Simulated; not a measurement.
## Mg_Hf (0) in a 96-atom cell of HfO2 (P2_1/c)

One charge state (0) of a substitutional impurity in HfO2 (P2_1/c), run in a cell of 96 host atoms with 1 Hf taken out and 1 Mg put in.

Program: an electronic-structure code. Level of theory: plane-wave PAW DFT, r2SCAN; relaxation and single points of a defect supercell. Results are calculated unless marked as measured.

**1. The starting structure**

The cell holds 96 atoms: 31 Hf, 64 O and 1 Mg. Its edges and angles: a = 10.229 Å, b = 10.363 Å, c = 10.593 Å, α = 90.0°, β = 99.5°, γ = 90.0°. It derives from HfO2 (space group P2_1/c). Nearest the centre at fractional (0.638, 0.521, 0.604): Mg88 at 0.00 Å, O93 at 2.04 Å, O22 at 2.05 Å, O68 at 2.14 Å, O84 at 2.14 Å, O91 at 2.16 Å, O53 at 2.24 Å, O90 at 2.25 Å.

Screening for the image-charge correction: ε∞ = principal values (4.68, 5.06, 5.10), ε0 = principal values (15.30, 19.46, 21.76), computed on the host (DFPT, PBEsol, on the r2SCAN cell), and a cell off the functional's own equilibrium shifts the ionic part.

The cell's shortest repeat is 10.2 Å.

**2. Geometry, r2SCAN**

Each atom starts 0.05 Å or so off its site in a random direction. Forces are taken at one point at (¼, ¼, ¼).

Input file q0.relax/input.yaml:

```yaml
crystal:
  lattice:
    - [5.11472524, 0.0, 0.00439096]
    - [0.0, 5.18131434, 0.0]
    - [-0.8752188, 0.0, 5.22383757]
  atoms:
    - { symbol: Hf, position: [0.27617734, 0.45817284, 0.70826142] }
    - { symbol: Hf, position: [0.72382266, 0.95817284, 0.79173858] }
    - { symbol: Hf, position: [0.72382266, 0.54182716, 0.29173858] }
    - { symbol: Hf, position: [0.27617734, 0.04182716, 0.20826142] }
    - { symbol: O, position: [0.44799697, 0.74237157, 0.97842192] }
    - { symbol: O, position: [0.55200303, 0.24237157, 0.52157808] }
    - { symbol: O, position: [0.55200303, 0.25762843, 0.02157808] }
    - { symbol: O, position: [0.44799697, 0.75762843, 0.47842192] }
    - { symbol: O, position: [0.06994267, 0.33347536, 0.34426322] }
    - { symbol: O, position: [0.93005733, 0.83347536, 0.15573678] }
    - { symbol: O, position: [0.93005733, 0.66652464, 0.65573678] }
    - { symbol: O, position: [0.06994267, 0.16652464, 0.84426322] }
  supercell: [2, 2, 2]
  defects: [{ substitution: { at: 87, symbol: Mg } }]
basis:
  ecutwfc: 500
  xc_grid: 2
hamiltonian:
  xc: r2scan
  pseudopotentials: { kind: paw, paw: { folder: soft_1 } }
kpoints:
  mp_grid: { grid: [1, 1, 1], shift: [0.25, 0.25, 0.25] }
scf:
  occupations: { method: fixed }
  max_iter: 100
output:
  forces: true
  charged_corrections:
    epsilon: [[5.04, 0.0, 0.14], [0.0, 5.06, 0.0], [0.14, 0.0, 4.74]]
    static_epsilon: [[21.35, 0.0, 1.58], [0.0, 19.46, 0.0], [1.58, 0.0, 15.71]]
relax:
  f_tol: 0.02
  max_steps: 80
  random_displacement: { amplitude: 0.05, seed: 5965 }
checkpoint:
  write: "../q0.relax.run"
  compress: false
  write_wavefunctions: true
  write_every: 100000
```

Launch:

```bash
> dft run input.yaml --threads 32 --pin off --max-ram 56524MiB --backend cuda --events-out ev --progress --plain --runs-dir out --max-vram 78GiB
```

Output:

```text
Engine: dft, aarch64-unknown-linux-gnu
[...]
Pseudopotential: Hf, paw, valence charge 26, recommended cutoff 500 eV (meta_gga), soft_1/Hf.paw
Pseudopotential: O, paw, valence charge 6, recommended cutoff 500 eV (meta_gga), soft_1/O.paw
Pseudopotential: Mg, paw, valence charge 10, recommended cutoff 500 eV (meta_gga), soft_1/Mg.paw
Functional definition: r2SCAN
[...]
Crystal: 96 atoms, lattice volume = 1107.655 Å³
Basis set: ecut = 500 eV, 28081 PW (Γ), exchange–correlation on 150×160×160 points (8 copies of the dense FFT grid, shifted against one another)
Bands: 720, of which v1, the nominal top of the filled ones, is band 600 counted from 1 (599 counted from 0)
[...]
SCF iter   1: F=—  HF=-526264.285195 eV  |F-HF|=—  |Δ(HF+E_count)|=         —  Δρ=9.36e-2  dr2=8.60e1  dr2_τ=5.24e0  ethr=3.10e-3  ⟨swp⟩=5.0  Hψ=1939  notcnv=0  defer=116
[...]
SCF iter   2: F=—  HF=-526253.980138 eV  |F-HF|=—  |Δ(HF+E_count)|=    1.03e1  Δρ=5.10e-2  dr2=2.77e1  dr2_τ=2.14e0  ethr=3.10e-3  ⟨swp⟩=2.0  Hψ=1403  notcnv=0  defer=117
[...]
SCF iter  19: F=-526250.962726 eV  HF=-526250.962733 eV  |F-HF|=6.84e-6  |Δ(HF+E_count)|=   2.11e-7  Δρ=2.58e-5  dr2=8.75e-6  dr2_τ=7.12e-7  ethr=8.33e-10  ⟨swp⟩=3.0  Hψ=2368  notcnv=0
SCF 1 converged in 19 iterations: F = -526250.962726 eV  dr2 = 8.75e-6
[...]
relax step   1: F+E_penalty+E_count = -526250.96272567 eV  Δ(F+E_penalty+E_count) = +0.000e0 eV  max|allowed force component| = 2.062e0 eV/Å  Δτ_max = 0.0000 Å  (19 SCF iters, dr2 threshold 1.00e-5 eV [...]
[...]
relax step   3: F+E_penalty+E_count = -526253.29305269 eV  Δ(F+E_penalty+E_count) = -6.143e-1 eV  max|allowed force component| = 5.330e-1 eV/Å  Δτ_max = 0.2000 Å  (14 SCF iters, dr2 threshold 4.69e-5  [...]
[...]
SCF 10 converged in 4 iterations: F = -526253.375086 eV  dr2 = 2.42e-9
[...]
```

It took 19 s on 1 × NVIDIA GB200 with 32 threads of Arm Neoverse V2, shared host; peak memory 2.6 GiB.

Relaxation path:

```csv
step,energy less that of the first step (eV),largest force component (eV/Å)
1,0.0000,2.0621
2,-1.7160,0.8661
3,-2.3303,0.5330
4,-2.3320,0.3780
5,-2.4058,0.1303
6,-2.4031,0.1816
7,-2.4013,0.2036
8,-2.4118,0.0353
9,-2.4124,0.0106
```

Relaxation steps 6, 7 were tried and not accepted.

The atoms that moved most (Å, from the sites as typed, ahead of the random displacement, the mean shift of all atoms taken out):

```csv
atom,dx,dy,dz,length
O90,0.083,0.076,0.078,0.137
Mg88,-0.033,-0.082,-0.057,0.105
O84,-0.041,0.037,-0.050,0.075
Hf87,-0.038,-0.061,-0.013,0.073
O22,-0.015,-0.049,-0.030,0.060
Hf50,-0.044,0.016,0.033,0.058
O53,0.034,-0.044,-0.010,0.056
Hf61,0.030,0.042,-0.013,0.053
```

The largest force component ends at 0.0106 eV/Å, within the tolerance of 0.02 eV/Å. The energy fell by 2.41 eV, counted from the randomly displaced start.

Neighbours of Mg88 at the end:

```csv
atom,distance (Å)
O22,2.017
O93,2.089
O68,2.168
O84,2.175
O53,2.222
O91,2.246
O90,2.479
Hf2,3.217
```

**3. Single point**

Defect states can disperse in a cell of this size, so the energy is taken again at a 2×2×2 shifted mesh, on the relaxed structure. This run also reports how far each state near the gap is spread.

The sampling is now a 2×2×2 shifted mesh.

Input file q0.point/input.yaml:

```yaml
crystal:
  checkpoint: "../q0.relax.run"
  host: checkpoint
basis:
  ecutwfc: 500
  xc_grid: 2
hamiltonian:
  xc: r2scan
  pseudopotentials: { kind: paw, paw: { folder: soft_1 } }
kpoints:
  mp_grid: { grid: [2, 2, 2], shift: [0.5, 0.5, 0.5] }
scf:
  occupations: { method: fermi_dirac, width: 0.01 }
  max_iter: 100
output:
  forces: true
  eigenvalues: true
  charged_corrections:
    epsilon: [[5.04, 0.0, 0.14], [0.0, 5.06, 0.0], [0.14, 0.0, 4.74]]
    static_epsilon: [[21.35, 0.0, 1.58], [0.0, 19.46, 0.0], [1.58, 0.0, 15.71]]
    defect_position: [0.638089, 0.520914, 0.604131]
  eigenstates: { localisation: true }
  populations: true
  band_densities: [{ bands: [v1, v1] }, { bands: [c1, c1] }]
  write_density: true
  write_potential: true
  volumetric_format: npy
  elf: true
checkpoint:
  read: "../q0.relax.run"
  write: "../q0.point.run"
  compress: false
  write_wavefunctions: false
  write_every: 100000
```

Output:

```text
crystal.checkpoint: the structure is that of <dir>, a `relax` run, at its step 9: its result, under r2scan at a charge of 0 e; 96 atoms read, 0 with a starting moment; crystal.structure_sha256 for thi [...]
[...]
Crystal: 96 atoms, lattice volume = 1107.655 Å³
Basis set: ecut = 500 eV, 28081 PW (Γ), exchange–correlation on 150×160×160 points (8 copies of the dense FFT grid, shifted against one another)
Bands: 720, of which v1, the nominal top of the filled ones, is band 600 counted from 1 (599 counted from 0)
[...]
SCF iter   2: F=—  HF=-526253.362249 eV  |F-HF|=—  |Δ(HF+E_count)|=   4.95e-3  Δρ=4.58e-4  dr2=2.95e-3  dr2_τ=3.81e-4  ethr=2.06e-6  ⟨swp⟩=2.0  Hψ=4996  notcnv=0
[...]
SCF iter   5: F=—  HF=-526253.355201 eV  |F-HF|=—  |Δ(HF+E_count)|=   6.71e-3  Δρ=1.46e-4  dr2=2.96e-4  dr2_τ=8.74e-6  ethr=5.80e-8  ⟨swp⟩=2.0  Hψ=5163  notcnv=0
SCF iter   6: F=—  HF=-526253.355097 eV  |F-HF|=—  |Δ(HF+E_count)|=   1.04e-4  Δρ=1.09e-4  dr2=1.68e-4  dr2_τ=2.93e-6  ethr=2.47e-8  ⟨swp⟩=2.0  Hψ=4776  notcnv=0
[...]
SCF 1 converged in 15 iterations: F = -526253.361791 eV  dr2 = 6.94e-8
[...]
SCF converged after 15 iterations
[...]
--- Löwdin populations: 96 sites ---
[...]
spilling = 0.002741 (of n_electrons = 1200.000000)
--- Band densities, each state counted as filled ---
[...]
```

Run time: 10 s. Hardware: 1 × NVIDIA GB200 with 32 threads; peak memory 3.8 GiB; 78 s of CPU time.

Under r2SCAN at a 2×2×2 shifted mesh the largest force component on this structure is 0.07 eV/Å.

States next to the filling edge at the first k-point, on the run's own zero (eigenstates.tsv). The participation number counts the atoms that a state is spread over, of 96; bands count from 0.

```csv
spin,band,energy (eV),occupation,participation,largest share on,share
both,594,11.884,2.00,28.9,O93,0.13
both,595,11.902,2.00,27.6,O84,0.13
both,596,11.959,2.00,23.3,O90,0.11
both,597,11.982,2.00,32.9,O84,0.09
both,598,12.003,2.00,25.0,O90,0.14
both,599,12.174,1.92,28.9,O94,0.06
both,600,12.232,0.15,26.9,O93,0.09
both,601,17.122,0.00,51.8,Hf4,0.04
both,602,17.199,0.00,56.7,Hf74,0.04
both,603,17.296,0.00,62.1,Hf4,0.03
both,604,17.445,0.00,51.3,Hf3,0.05
```

From the caveats of place-levels on the r2SCAN run of this state at a 2×2×2 shifted mesh, each cut to its opening words:

- charge 0: its displacements don't fall off away from the defect: farther atoms stand 0.012 Å off the host's places

**4. Outcome**

```yaml
charge: 0
total_moment: none, the run has no spin polarisation
energy_over_the_lowest_state_of_this_charge_uncorrected: 0.14 eV
energy_gained_in_the_first_finished_relaxation_of_this_state_as_set_up: 2.41 eV, from the randomly displaced start
largest_displacement_from_the_ideal_sites: 0.14 Å
neighbours_of_mg88: O 2.02, O 2.09, O 2.17, O 2.17, O 2.22, O 2.25 Å
move_of_mg88_off_its_site: 0.11 Å
states_at_the_filling_edge: filled in part
```

**Reading.** At charge 0 the cell relaxes by 2.41 eV from its start (a figure that depends in part on that start) in its first finished relaxation; after the last one (r2SCAN) atoms stand up to 0.14 Å from the ideal sites. place-levels (r2SCAN) holds charge 0 at 2 μB (lowest) and 0 μB (0.14 eV over the lowest), and puts (+1/0) at -0.06 eV (with band filling) and (0/−1) at 0.03 eV above the valence top, with a gap of 4.60 eV. Another run of this charge, with another spin or start, lies 0.14 eV lower under r2SCAN at a 2×2×2 shifted mesh, a margin that sampling or further relaxation can turn. The energy fell by 2.412 eV from the randomly displaced start; against the sites as typed, O90 ends farthest off, by 0.14 Å, once the mean shift is taken out. Under r2SCAN at a 2×2×2 shifted mesh, some levels at the filling edge are filled in part, under a smearing of 0.01 eV. What this leaves open: r2SCAN makes the gap too small and tends to spread out bound carriers; spin–orbit coupling, which can matter with heavy atoms, is left out.

[Logs are printed without paths, hosts, clocks, repeated set-up lines and the standing remarks that a program may print on its own settings, such as how far it seeks lower states.]

[Hosts, paths, dates, database ids (printed as entryN), source tags and the programs' standing remarks are cut or masked in the printed files.]

[A defect's name tells the site on which it was built; relaxed atoms can leave that site.]

[For some hosts the program warned that the k-mesh of the response run may be too coarse for force constants and the static dielectric constant; such warnings are not shown here.]
